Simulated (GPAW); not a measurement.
## Energy-loss spectra of CoSi2 at finite momentum

What would EELS show for CoSi2 at finite q? The cell comes from an older database entry, whose edges can differ from later determinations, mostly by under a per cent.

Method: DFT, PBE, plane-wave PAW (GPAW data sets), scalar-relativistic, RPA, finite momentum transfer, in GPAW 26.7.0.

The database entry behind the starting cell differs from later determinations by our own check (0.1 to 0.3 % short, probably kX units), so it need not match the best structure at ambient conditions.

## (1) The starting structure

It takes space group Fm-3m (No. 225, cubic). Conventional cell: a = 5.356 Å, b = 5.356 Å, c = 5.356 Å, α = 90.00°, β = 90.00°, γ = 90.00°. Co has 8 Si at 2.32 Å nearest. Nearest to Si lie 4 Co at 2.32 Å. Farther neighbours are not listed.

## (2) Ground state

The self-consistent density comes first; it also tells whether there is a gap, which decides the occupations and the need for a Drude term.

This step: DFT, PBE, plane-wave PAW (GPAW data sets), scalar-relativistic, ground state (GPAW 26.7.0).

Input file gs.py:

```python
from ase import Atoms
from ase.dft.bandgap import bandgap
from gpaw import GPAW, PW, FermiDirac

atoms = Atoms(['Co', 'Si', 'Si'],
              cell=[[0.000000000000, 2.678000000000, 2.678000000000],
                    [2.678000000000, 0.000000000000, 2.678000000000],
                    [2.678000000000, 2.678000000000, 0.000000000000]],
              scaled_positions=[[0.000000000000, 0.000000000000, 0.000000000000],
                                [0.750000000000, 0.750000000000, 0.750000000000],
                                [0.250000000000, 0.250000000000, 0.250000000000]],
              pbc=[True, True, True])
atoms.set_initial_magnetic_moments([2.0, 0.0, 0.0])
atoms.calc = GPAW(mode=PW(500), xc='PBE', kpts={'size': (7, 7, 7), 'gamma': True},
                  occupations=FermiDirac(0.05), maxiter=150, txt='gs.txt')
print('energy (eV)', atoms.get_potential_energy())
print('Fermi level (eV)', atoms.calc.get_fermi_level())
print('valence electrons', atoms.calc.get_number_of_electrons())
print('gap (eV)', bandgap(atoms.calc, output=None)[0])
print('direct gap (eV)', bandgap(atoms.calc, direct=True, output=None)[0])
print('moments', atoms.get_magnetic_moments().round(3).tolist())
atoms.calc.write('gs.gpw')
```

Command:

```console
$ OMP_NUM_THREADS=1 python gs.py
```

Numbers of over 12 decimals in the logs are rounded to 6 here.

The program printed:

```text
__  _  _
 | _ |_)|_||  |
 |__||  | ||/\| - 26.7.0

Versions:
  Python: 3.12.14
  ASE:    3.29.0
  Numpy:  2.5.5
  Scipy:  1.18.1
  Libxc:  7.0.0

Input parameters:
  mode=PW(ecut=500.0),
  kpts=MonkhorstPack(size=(7, 7, 7), gamma=True),
  maxiter=150,
  occupations=Occupations(name='fermi-dirac', width=0.05, fixmagmom=False),
  xc=XC(name='PBE')

Diagonalizing LCAO Hamiltonian
Converting LCAO to pw mode

[...]
|         13 |        15.334 |     0.000 |        15.334 |     0.000 |
|        ... |               |           |               |           |
|         15 |        15.334 |     0.000 |        15.334 |     0.000 |

No gap
No difference between direct/indirect transitions

--- standard output ---
energy (eV) -20.364904
Fermi level (eV) 9.679826
valence electrons 17.0
gap (eV) 0.0
direct gap (eV) 0.0
moments [0.0, -0.0, -0.0]
[key lines of the parts left out:]
Converged in 11 steps
Free energy:     -20.369204
dipole moment: (-14.485421, -14.485421, -14.485421)  # |e|*Ang
```

Run time: 14 s. Hardware: 1 thread of Arm Neoverse V1, shared host; peak memory 0.15 GiB.

Read-outs, printed or worked out from the files:

```
energy       : -20.36 eV
Fermi energy : 9.680 eV
electrons    : 17
```

There are states at the Fermi level within the smearing, so the occupations stay smeared.

## (3) Bands for the response

At the fixed density, many empty bands are solved on the mesh of the response, since the spectrum sums over them.

This step: DFT, PBE, plane-wave PAW (GPAW data sets), scalar-relativistic, bands at fixed density (GPAW 26.7.0).

Input file nscf.py:

```python
from ase.dft.bandgap import bandgap
from gpaw import GPAW, FermiDirac

calc = GPAW('gs.gpw').fixed_density(kpts={'size': (16, 16, 16), 'gamma': True}, nbands=36, convergence={'bands': 30},
                                    occupations=FermiDirac(0.05), txt='nscf.txt')
print('gap (eV)', bandgap(calc, output=None)[0])
print('direct gap (eV)', bandgap(calc, direct=True, output=None)[0])
print('top band over the Fermi level (eV)', min(calc.get_eigenvalues(kpt=k)[29] for k in range(len(calc.get_ibz_k_points()))) - calc.get_fermi_level())
calc.write('full.gpw', mode='all')
```

Command:

```console
$ OMP_NUM_THREADS=1 python nscf.py
```

The program printed:

```text
Diagonalizing LCAO Hamiltonian
Converting LCAO to pw mode
convergence criteria:
- Maximum integral of absolute [eigenst]ate change: 4e-08 eV^2 / valence electron
maximum number of iterations: 150

SCF iterations
|iter     |      energy | eigst |  dens |  magmom |
|iter:   1||             | +3.01 |       |  +0.0000|
|iter:   2||             | +1.10 |       |  +0.0000|
|iter:   3||             | -0.27 |       |  +0.0000|
[...]
[... 32 further cycles ...]
[...]
|iter:  50||             | -7.35 |       |  +0.0000|
|iter:  51||             | -7.38 |       |  +0.0000|
|iter:  52||             | -7.43c|       |  +0.0000|
SCF steps: 52
  __  _  _
 | _ |_)|_||  |
 |__||  | ||/\| - 26.7.0

Versions:
  Python: 3.12.14
  ASE:    3.29.0
  Numpy:  2.5.5
  Scipy:  1.18.1
  Libxc:  7.0.0

Input parameters:
  mode=PW(ecut=500.0),
  convergence={'bands': 30},
  gpts=array([20, 20, 20]),
  kpts=MonkhorstPack(size=(16, 16, 16), gamma=True),
  maxiter=150,
  nbands=36,
  occupations=Occupations(name='fermi-dirac', width=0.05, fixmagmom=False),
  parallel={},
  xc=XC(name='PBE')

--- standard output ---
gap (eV) 0.0
direct gap (eV) 0.0
top band over the Fermi level (eV) 26.384848
```

Elapsed: 8.7 min, on 1 thread; peak memory 0.35 GiB.

## (4) Loss at finite momentum

The inverse dielectric function at finite momentum is what electrons and inelastic X-rays measure.

This step: DFT, PBE, plane-wave PAW (GPAW data sets), scalar-relativistic, RPA, finite momentum transfer (GPAW 26.7.0).

Input file eels.py:

```python
import numpy as np
from gpaw.response.df import DielectricFunction

df = DielectricFunction('full.gpw', frequencies={'type': 'nonlinear', 'domega0': 0.03, 'omega2': 8},
                        ecut=30,
                        eta=0.1,
                        nbands=30,
                        txt='df.txt')
for i, q_c in enumerate([[0.0625000000, 0.0000000000, 0.0000000000], [0.1250000000, 0.0000000000, 0.0000000000], [0.1875000000, 0.0000000000, 0.0000000000], [0.3750000000, 0.0000000000, 0.0000000000], [0.5000000000, 0.0000000000, 0.0000000000]]):
    df.get_eels_spectrum(xc='RPA', q_c=np.array(q_c), filename=f'eels_{i}.csv')
```

Command:

```console
$ OMP_NUM_THREADS=1 python eels.py
```

The program printed:

```text
Using integrator: PointIntegrator
NonLinearFrequencyDescriptor(from 0.000 to 44.848 eV, 451 points)
Nonperiodic BCs:  [False False False]
Using integrator: PointIntegrator
NonLinearFrequencyDescriptor(from 0.000 to 44.848 eV, 451 points)
Nonperiodic BCs:  [False False False]
Using integrator: PointIntegrator

Calculating chi0 body with:
    Ground state adapter containing:
    Number of spins: 2
    Number of kpoints: 4096
    Number of irreducible kpoints: 145
    Number of completely occupied states: 6
    Number of partially occupied states: 9

    Linear response parametrization:
    q_c: [0.0625, 0.0, 0.0]
    Number of frequency points: 451
    Planewave cutoff: 30.0
    Number of bands: 30
    Number of planewaves: 15
    Broadening (eta): 0.1

Integrating chi0 body.

Symmetries of q_c:
    Direct symmetries (Uq -> q): 6
    Indirect symmetries (TUq -> q): 0
In total 6 allowed symmetries.

816 groups of equivalent kpoints. 80.078125% reduction.

Integral kind: spectral function
```

The job ended after 3.6 min (1 thread; peak memory 0.25 GiB).

Numbers from this step:

| Property | Result |
| --- | --- |
| centre of weight of the strongest loss peak in the window | 21.52 eV |

The momentum lies along (-0.58, 0.58, 0.58); shown as far as the bands summed reach, 26 eV. The loss function −Im 1/ε(q,E) by energy loss; read off at these points:

| energy loss (eV) | q = 0.13 Å⁻¹ | q = 0.25 Å⁻¹ | q = 0.38 Å⁻¹ | q = 0.76 Å⁻¹ | q = 1.02 Å⁻¹ |
| --- | --- | --- | --- | --- | --- |
| 0.0 | 0 | 0 | 0 | 0 | 0 |
| 1.0 | 0.0163 | 0.0253 | 0.0242 | 0.0164 | 0.0149 |
| 2.0 | 0.111 | 0.0617 | 0.0541 | 0.0414 | 0.0339 |
| 3.0 | 0.0697 | 0.0729 | 0.0590 | 0.0542 | 0.0428 |
| 4.0 | 0.0645 | 0.0579 | 0.0608 | 0.0568 | 0.0513 |
| 5.0 | 0.0631 | 0.0735 | 0.0724 | 0.0746 | 0.0690 |
| 6.0 | 0.0537 | 0.0568 | 0.0643 | 0.0682 | 0.0832 |
| 7.0 | 0.0763 | 0.0748 | 0.0737 | 0.0965 | 0.104 |
| 8.0 | 0.0963 | 0.0910 | 0.0872 | 0.105 | 0.111 |
| 9.0 | 0.116 | 0.112 | 0.115 | 0.133 | 0.141 |
| 10.0 | 0.152 | 0.147 | 0.157 | 0.141 | 0.168 |
| 11.0 | 0.189 | 0.184 | 0.181 | 0.174 | 0.196 |
| 12.0 | 0.218 | 0.207 | 0.211 | 0.195 | 0.195 |
| 13.0 | 0.255 | 0.260 | 0.266 | 0.245 | 0.249 |
| 14.0 | 0.366 | 0.353 | 0.349 | 0.326 | 0.354 |
| 15.0 | 0.504 | 0.498 | 0.470 | 0.372 | 0.382 |
| 16.0 | 0.721 | 0.708 | 0.675 | 0.513 | 0.481 |
| 17.0 | 0.925 | 0.903 | 0.854 | 0.722 | 0.543 |
| 18.0 | 1.53 | 1.48 | 1.39 | 1.00 | 0.738 |
| 19.0 | 2.28 | 2.21 | 2.00 | 1.44 | 1.06 |
| 20.0 | 2.99 | 2.90 | 2.80 | 1.94 | 1.44 |
| 20.6 | 3.66 | 3.46 | 3.14 | 2.19 | 1.56 |
| 20.7 | 3.69 | 3.40 | 3.11 | 2.21 | 1.59 |
| 21.0 | 3.40 | 3.35 | 3.22 | 2.35 | 1.63 |
| 22.0 | 3.35 | 3.25 | 3.18 | 2.60 | 1.89 |
| 23.0 | 3.05 | 2.99 | 2.87 | 2.41 | 1.95 |
| 24.0 | 2.45 | 2.42 | 2.41 | 2.34 | 1.86 |
| 25.0 | 1.76 | 1.76 | 1.82 | 1.99 | 1.91 |
| 26.0 | 1.31 | 1.30 | 1.28 | 1.61 | 1.82 |

The loss function −Im 1/ε(q,E) (q = 0.13 Å⁻¹) has its highest peak at 20.7 eV.

## (5) Outcome

```
centre of weight of the strongest loss peak in the window (loss at finite momentum, q = 0.13 per Å) : 21.5 eV
```

In words: At q = 0.13 Å⁻¹ the loss function has distinct maxima near 20.7 eV and 22.0 eV. Heights and fine structure depend on the k-mesh and the broadening typed. The window ends at 26 eV, and stronger loss can lie above it. 

[Machine, clock and banner lines and Python warnings are left out of the logs.]

[Logs are printed without paths, hosts, clocks, repeated set-up lines and the standing remarks that a program may print on its own settings, such as how far it seeks lower states.]

[Hosts, paths, dates, database ids (printed as entryN), source tags and the programs' standing remarks are cut or masked in the printed files.]
